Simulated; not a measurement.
**Where O_i (void) puts its levels in the gap of LiF (Fm-3m)**

Wanted: the transition levels of a interstitial in LiF (Fm-3m), from a cell of 54 host atoms with 1 O put in.

Method: place-levels on PBEsol runs: charge-transition levels and formation energies with image-charge correction and potential alignment at the atomic sites; PAW set soft_1.

In doubt: warnings of the run leave room for a lower electronic state (in some of the runs), so energies may not be the lowest and differences between runs may mislead.

**1. The starting structure**

The cell holds 55 atoms: 27 Li, 27 F and 1 O. Cell: a = 8.499 Å, b = 8.499 Å, c = 8.499 Å, α = 60.0°, β = 60.0°, γ = 60.0°. It derives from LiF (space group Fm-3m). Nearest the centre at fractional (0.083, 0.750, 0.750): O55 at 0.00 Å, Li17 at 1.73 Å, F54 at 1.73 Å, F16 at 1.73 Å, F12 at 1.73 Å, Li5 at 1.73 Å, Li13 at 1.73 Å, Li35 at 1.73 Å.

The host's dielectric constants go in as inputs: 2.09 for the electrons alone, 9.46 with the ions, from a response run on this crystal (DFPT, PBEsol) at that run's own cell.

The cell's shortest repeat is 8.5 Å.

**2. Charge states**

Levels follow from differences of total energies between charge states, each relaxed by itself.

Each atom starts 0.05 Å or so off its site in a random direction: a symmetric start keeps its symmetry, and would miss off-centre moves and Jahn–Teller distortions. Forces are taken at one point at (¼, ¼, ¼). The cell holds 2 electrons more than the neutral one, with a uniform background that keeps it neutral on the whole.

The sampling was tested on the host first: at the k-points planned (1x1x1 shifted 0.25 0.25 0.25) its energy lies 0.006 eV an atom from the dense-mesh value, under the bound of 0.02 eV set for this test; that bounds the host's error, not the defect's.

One of the inputs; charge, spin and start change from state to state.

File qm2.relax/input.yaml:

```yaml
crystal:
  lattice:
    - [0.0, 6.00988155, 6.00988155]
    - [6.00988155, 0.0, 6.00988155]
    - [6.00988155, 6.00988155, 0.0]
  atoms:
    - { symbol: Li, position: [0.0, 0.0, 0.0] }
    - { symbol: F, position: [0.16666667, 0.16666667, 0.16666667] }
    - { symbol: Li, position: [0.0, 0.0, 0.33333333] }
[... 1 atom line left out ...]
    - { symbol: Li, position: [0.0, 0.0, 0.66666667] }
[... 1 atom line left out ...]
    - { symbol: Li, position: [0.0, 0.33333333, 0.0] }
[... 2 atom lines left out ...]
    - { symbol: F, position: [0.16666667, 0.5, 0.5] }
[... 1 atom line left out ...]
    - { symbol: F, position: [0.16666667, 0.5, 0.83333333] }
    - { symbol: Li, position: [0.0, 0.66666667, 0.0] }
[... 2 atom lines left out ...]
    - { symbol: F, position: [0.16666667, 0.83333333, 0.5] }
    - { symbol: Li, position: [0.0, 0.66666667, 0.66666667] }
    - { symbol: F, position: [0.16666667, 0.83333333, 0.83333333] }
[... 10 atom lines left out ...]
    - { symbol: Li, position: [0.33333333, 0.33333333, 0.66666667] }
[... 5 atom lines left out ...]
    - { symbol: Li, position: [0.33333333, 0.66666667, 0.66666667] }
[... 1 atom line left out ...]
    - { symbol: Li, position: [0.66666667, 0.0, 0.0] }
[... 2 atom lines left out ...]
    - { symbol: F, position: [0.83333333, 0.16666667, 0.5] }
    - { symbol: Li, position: [0.66666667, 0.0, 0.66666667] }
[... 2 atom lines left out ...]
    - { symbol: F, position: [0.83333333, 0.5, 0.16666667] }
[... 3 atom lines left out ...]
    - { symbol: F, position: [0.83333333, 0.5, 0.83333333] }
    - { symbol: Li, position: [0.66666667, 0.66666667, 0.0] }
[... 2 atom lines left out ...]
    - { symbol: F, position: [0.83333333, 0.83333333, 0.5] }
[... 1 atom line left out ...]
    - { symbol: F, position: [0.83333333, 0.83333333, 0.83333333] }
    - { symbol: O, position: [0.083333, 0.75, 0.75] }
  host:
    repeats: [3, 3, 3]
    atoms:
      - { symbol: Li, position: [0.0, 0.0, 0.0] }
      - { symbol: F, position: [0.5, 0.5, 0.5] }
total_charge: -2
basis:
  ecutwfc: 420
  xc_grid: 2
hamiltonian:
  xc: pbesol
  pseudopotentials: { kind: paw, paw: { folder: soft_1 }, xc_functional: pbe }
kpoints:
  mp_grid: { grid: [1, 1, 1], shift: [0.25, 0.25, 0.25] }
scf:
  occupations: { method: fixed }
  max_iter: 80
output:
  forces: true
  charged_corrections:
    epsilon: 2.09
    static_epsilon: 9.46
    defect_position: [0.083333, 0.75, 0.75]
relax:
  f_tol: 0.02
  max_steps: 80
  random_displacement: { amplitude: 0.05, seed: 7558 }
checkpoint:
  write: "../qm2.relax.run"
  compress: false
  write_wavefunctions: true
  write_every: 100000
```

Started as:

```bash
> dft run input.yaml --threads 4 --pin off --max-ram 7536MiB --backend cpu --events-out ev --progress --plain --runs-dir out
```

Defect states can disperse in a cell of this size, so the energy is taken again at a 2×2×2 shifted mesh, on the relaxed structure.

The run of this state that the levels use, under PBEsol:

File qm2.point/input.yaml:

```yaml
crystal:
  checkpoint: "../qm2.relax.run"
  host: checkpoint
total_charge: -2
basis:
  ecutwfc: 420
  xc_grid: 2
hamiltonian:
  xc: pbesol
  pseudopotentials: { kind: paw, paw: { folder: soft_1 }, xc_functional: pbe }
kpoints:
  mp_grid: { grid: [2, 2, 2], shift: [0.5, 0.5, 0.5] }
scf:
  occupations: { method: fermi_dirac, width: 0.01 }
  max_iter: 80
output:
  forces: true
  eigenvalues: true
  charged_corrections:
    epsilon: 2.09
    static_epsilon: 9.46
    defect_position: [0.083333, 0.75, 0.75]
  eigenstates: { localisation: true }
  populations: true
checkpoint:
  read: "../qm2.relax.run"
  write: "../qm2.point.run"
  compress: false
  write_wavefunctions: false
  write_every: 100000
```

Relaxations under PBEsol at one point at (¼, ¼, ¼); times on 4 threads of Arm Neoverse V1, shared host:

```csv
charge,moment (μB),occupations,outcome,steps,largest displacement against the far atoms (Å),time
−2,0,fixed,converged,6,0.60,37 s
−1,1,fixed,converged,16,1.96,1.9 min
0,0,fixed,not converged,-,-,18 s
0,0,fermi-dirac,converged,14,1.26,66 s
0,2,fixed,converged,9,0.62,64 s
```

Single points under PBEsol at a 2×2×2 shifted mesh; times on 4 threads of Arm Neoverse V1, shared host:

```csv
charge,moment (μB),occupations,outcome,time
−2,0,fermi-dirac,converged,25 s
−1,1,fermi-dirac,converged,59 s
0,0,fermi-dirac,converged,26 s
0,2,fermi-dirac,converged,63 s
```

Distances (Å) from O55 to the nearest atoms after relaxation with PBEsol:

```csv
charge,moment (μB),1.,2.,3.,4.,5.,6.
−2,0,Li 1.70,Li 1.70,Li 1.70,Li 1.70,F 2.31,F 2.31
−1,1,Li 1.91,Li 1.91,Li 1.93,Li 1.93,Li 2.02,Li 2.02
0,0,F 1.48,Li 1.83,Li 1.83,Li 2.05,Li 2.05,F 2.21
0,2,Li 1.76,F 2.00,F 2.00,F 2.00,Li 2.03,Li 2.04
```

**3. Placing the levels, PBEsol**

A charged cell interacts with its images and the background, and its potential has another zero than the host's. place-levels removes the first by a point-charge model, screened by the static dielectric constant since the ions have relaxed around the charge, and the second by comparing potentials at atoms far from the defect.

The host is a run of the defect-free crystal in the same cutoffs, grids and k-points, so that basis and sampling errors cancel in part in the differences. The host is run in a cell of 2 atoms on a matching mesh. Its band edges are searched through the zone by a band path, so the gap is smaller than, or equal to, that on the mesh. Chemical potentials are energies per atom of O (O2 molecule), run with the same functional and cutoff.

File levels.point.yaml:

```yaml
host:
  run: host.point.run
states: [qm2.point.run, qm1_M1.point.run, q0.point.run, q0_M2.point.run]
geometry_from:
  qm2.point.run: qm2.relax.run
  qm1_M1.point.run: qm1_M1.relax.run
  q0.point.run: q0.relax_smeared.run
  q0_M2.point.run: q0_M2.relax.run
chemical_potentials:
  O:
    energy: -558.291301
    dataset: <sha256 of the dataset>
epsilon: 2.09
static_epsilon: 9.46
vertical:
  - { from: qm2.point.run, to: qm2.point_neutral.run }
  - { from: qm1_M1.point.run, to: qm1_M1.point_neutral.run }
```

Started as:

```bash
> dft place-levels levels.point.yaml -- --threads 4 --pin off --max-ram 7536MiB
```

Numbers of over 12 decimals in the logs are rounded to 6 here.

Output:

```text
[... repeated set-up lines and file paths are left out, and long positions are rounded to six places ...]
(0/-1) 4.206 eV above the valence edge, 4.851 eV under the conduction edge
(-1/-2) 7.131 eV above the valence edge, 1.927 eV under the conduction edge
formation energy of charge 0: +3.887 eV with the Fermi level at the valence edge
formation energy of charge -1: +8.093 eV with the Fermi level at the valence edge
formation energy of charge -2: +15.224 eV with the Fermi level at the valence edge
vertical -2 to 0: no energy, since no alignment is typed
  the change from vertical[0].from (qm2.point.run) to vertical[0].to (qm2.point_neutral.run): by its potential at epsilon 2.09 it stands at 0.128 0.795 0.791, with an rms radius of about 1.7 Å (1.0 1.0 1.0 Å across the planes of the cell's vectors); [...]
vertical -1 to 0: no energy, since no alignment is typed
  the change from vertical[1].from (qm1_M1.point.run) to vertical[1].to (qm1_M1.point_neutral.run): by its potential at epsilon 2.09 it stands at 0.820 0.845 0.832, with an rms radius of about 3.0 Å (2.1 2.1 0.0 Å across the planes of the cell's vectors); [...]
  edges by pbesol, gap 9.057 eV; the host is sampled to repeats of 17.00 Å
  the defect's cells are sampled to repeats of 17.00 Å, like sampling
  charge 0: +0.000 eV for its dipole among its images, +0.000 omitted
  charge -1: -27726.3553 eV with its correction of +0.091 eV, at epsilon 9.46, aligned at sites: +0.1995 eV, mean over 22 atomic sites at or beyond 4.25 Å from the defect at [0.0833, 0.7500, 0.7500], with -0.000000 for the charge's moments and without [...]
  charge -2: -27718.2279 eV with its correction of +1.178 eV, at epsilon 9.46, aligned at sites: -0.0085 eV, mean over 22 atomic sites at or beyond 4.25 Å from the defect at [0.0833, 0.7500, 0.7500], with +0.000000 for the charge's moments and without [...]
  charge 0: states[3] (q0_M2.point.run) stands 1.089 eV higher, with a moment of 2.00 μB against 0.00
  of states[2] (q0.point.run): its alignment with the host at atomic sites is doubtful: the mean over the far sites moves by +0.0958 eV from their farther parts to their nearer, more than 0.05 eV. [...]
  of states[1] (qm1_M1.point.run): it parts from the run at its places by a charge that spreads by about 2.1 Å along one vector (1.2 Å or more is wide), by its potential at epsilon 2.09, taken for that of held ions (one typed too small widens it), where the [...]
  of states[0] (qm2.point.run): it parts from the run that its charge is read beside by 2 carriers, of which the mean alone is read, by its potential at epsilon 2.09, taken for that of held ions (one typed too small widens it): that is narrow, but one of them [...]
  of states[3] (q0_M2.point.run): its alignment with the host at atomic sites is doubtful: the mean over the far sites moves by +0.0859 eV from their farther parts to their nearer, more than 0.05 eV. [...]
  of vertical[0].from (qm2.point.run): of the run under geometry_from: earlier_solves_read_negative; [...]
  vertical[0].to (qm2.point_neutral.run): levels filled in part (TS 0.019 eV): its energy is of no whole electron's
  of vertical[1].from (qm1_M1.point.run): it parts from the run at its places by a charge that spreads by about 2.1 Å along one vector (1.2 Å or more is wide), by its potential at epsilon 2.09, taken for that of held ions (one typed too small widens it), [...]
```

Run time: 0.42 s. Hardware: 4 threads of Arm Neoverse V1, shared host.

Levels between the charges placed, in eV above the valence top:

```csv
,gap (eV),(0/−1),(−1/−2)
PBEsol,9.06,4.21,7.13
```

Corrections by state:

```csv
charge,moment (μB),image terms and alignment (eV),band filling (eV),ε used,"over the lowest of its charge, as the program ranks them, band filling apart (eV)"
0,0.0,0.000,-,-,0.000
−1,1.0,0.091,-,9.46,0.000
−2,0.0,1.178,-,9.46,0.000
0,2.0,0.000,-,-,1.089
```

The charged structures listed were also run neutral, and place-levels reads from each pair, by the potential or the spins, how wide the charge is by which they differ; that can be the carrier of either run.

```csv
charge,rms radius (Å),spread where it is widest against the cell (Å),wide from (Å),reading
−1,3.0,2.10,1.20,wide
−2,1.7,1.03,1.20,narrow
```

The neutral runs of these pairs need not share the spin of the lowest neutral state, and very wide values only mean spread over the cell.

From the program's caveats on the states, each cut to its opening words:

- charge 0: its alignment with the host at atomic sites is doubtful: the mean over the far sites moves by +0.0958 eV from their farther parts to their nearer, more than [...]
- charge −1 (1 μB): it parts from the run at its places by a charge that spreads by about 2.1 Å along one vector (1.2 Å or more is wide), by its potential at epsilon 2.09, taken [...]
- charge −1 (1 μB): its alignment with the host at atomic sites is doubtful: a part of the defect, F at [0.3654, 0.3069, 0.8310], stands 3.23 Å off the defect's place or the [...]
- charge −1 (1 μB): its alignment with the host at atomic sites is doubtful: the mean over the far sites moves by +0.1320 eV from their farther parts to their nearer, more than [...]
- charge −1 (1 μB): the far atoms show a dipole or second moment of the defect's charge, for which the correction takes or leaves out 0.816 eV: further moments aren't read, and [...]
- charge −2: it parts from the run that its charge is read beside by 2 carriers, of which the mean alone is read, by its potential at epsilon 2.09, taken for that of held [...]
- charge −2: its alignment with the host at atomic sites is doubtful: the mean over the far sites moves by +0.3425 eV from their farther parts to their nearer, more than [...]
- charge 0 (2 μB): its alignment with the host at atomic sites is doubtful: the mean over the far sites moves by +0.0859 eV from their farther parts to their nearer, more than [...]
- charge 0 (2 μB): its displacements don't fall off away from the defect: farther atoms stand 0.02 Å off the host's places

The host's formation energy from the elements is -2.957 eV per atom; it sets how far the chemical potentials can move.

Limit set by the element alone; other compounds of these elements are not counted. Chemical potentials from the elements' reference states: F 0.00 eV, Li -5.91 eV, O 0.00 eV. Formation energies (F-rich), with the Fermi level at the valence top and at the conduction bottom (gap 9.06 eV):

```csv
charge,at valence top (eV),at conduction bottom (eV),correction included (eV)
0,3.89,3.89,0.00
−1,8.09,-0.96,0.09
−2,15.22,-2.89,1.18
```

| Fermi level (eV) | lowest formation energy (eV) |
| --- | --- |
| 0.00 | 3.89 |
| 0.82 | 3.89 |
| 1.65 | 3.89 |
| 2.47 | 3.89 |
| 3.29 | 3.89 |
| 4.11 | 3.89 |
| 4.94 | 3.15 |
| 5.77 | 2.33 |
| 6.59 | 1.50 |
| 7.41 | 0.40 |
| 8.23 | -1.25 |
| 9.06 | -2.89 |

Limit set by the element alone; other compounds of these elements are not counted. Chemical potentials from the elements' reference states: Li 0.00 eV, F -5.91 eV, O 0.00 eV. Formation energy by charge state (Li-rich; gap 9.06 eV):

```csv
charge,at valence top (eV),at conduction bottom (eV),correction included (eV)
0,3.89,3.89,0.00
−1,8.09,-0.96,0.09
−2,15.22,-2.89,1.18
```

Fermi level (eV), lowest formation energy (eV) and a bar from the least value:
```
     0.00       3.89 ##############################
     0.82       3.89 ##############################
     1.65       3.89 ##############################
     2.47       3.89 ##############################
     3.29       3.89 ##############################
     4.11       3.89 ##############################
     4.94       3.15 ###########################
     5.77       2.33 #######################
     6.59       1.50 ###################
     7.41       0.40 ###############
     8.23      -1.25 #######
     9.06      -2.89
```

**4. Outcome**

| Quantity | Value |
| --- | --- |
| gap of the host | 9.06 eV (PBEsol) |
| level (0/minus 1) | 4.21 eV above the valence top |
| level (minus 1/minus 2) | 7.13 eV above the valence top |
| lowest of the charges placed, just above the valence top (0.02 eV) | 0 |
| lowest of the charges placed, just below the conduction bottom (0.02 eV) | −2 |
| lowest formation energy at mid-gap of the charges run, F-rich | 3.56 eV |
| lowest formation energy at mid-gap of the charges run, Li-rich | 3.56 eV |

In words: Of the charges placed (−2, −1 and 0), the lowest changes at 4.21 eV (0/−1) and 7.13 eV (−1/−2) above the valence top, in a gap of 9.06 eV. Charges above 0 and below −2 were not placed, so these runs say nothing of levels that involve them. States placed: 0 at 0 μB and 2 μB; −1 at 1 μB; −2 at 0 μB. Other spin states or structures, where not listed, weren't placed. At charge −1 and 0 the atom put in ends up to 1.6 Å from its starting place, so the name tells the start alone and the levels can join different sites. O is taken at its element; compounds, which aren't counted here, bound the chemical potentials and would shift these formation energies. The program doubts the alignment of potentials for at least one state, a sign that the cell is small. Keep in mind: the images are only 8.5 Å apart; PBEsol makes the gap too small and tends to spread out bound carriers; where a gas molecule sets a chemical potential or the host's formation energy, its binding is uncorrected; force components of up to 0.23 eV/Å remain in a run at the final settings.

[Logs are printed without paths, hosts, clocks, repeated set-up lines and the standing remarks that a program may print on its own settings, such as how far it seeks lower states.]

[Hosts, paths, dates, database ids (printed as entryN), source tags and the programs' standing remarks are cut or masked in the printed files.]

[Where a table of states has a column of steps, it counts the stored structures, which are thinned; the runs took as many ionic steps or more.]

[A defect's name tells the site on which it was built; relaxed atoms can leave that site.]

[For some hosts the program warned that the k-mesh of the response run may be too coarse for force constants and the static dielectric constant; such warnings are not shown here.]
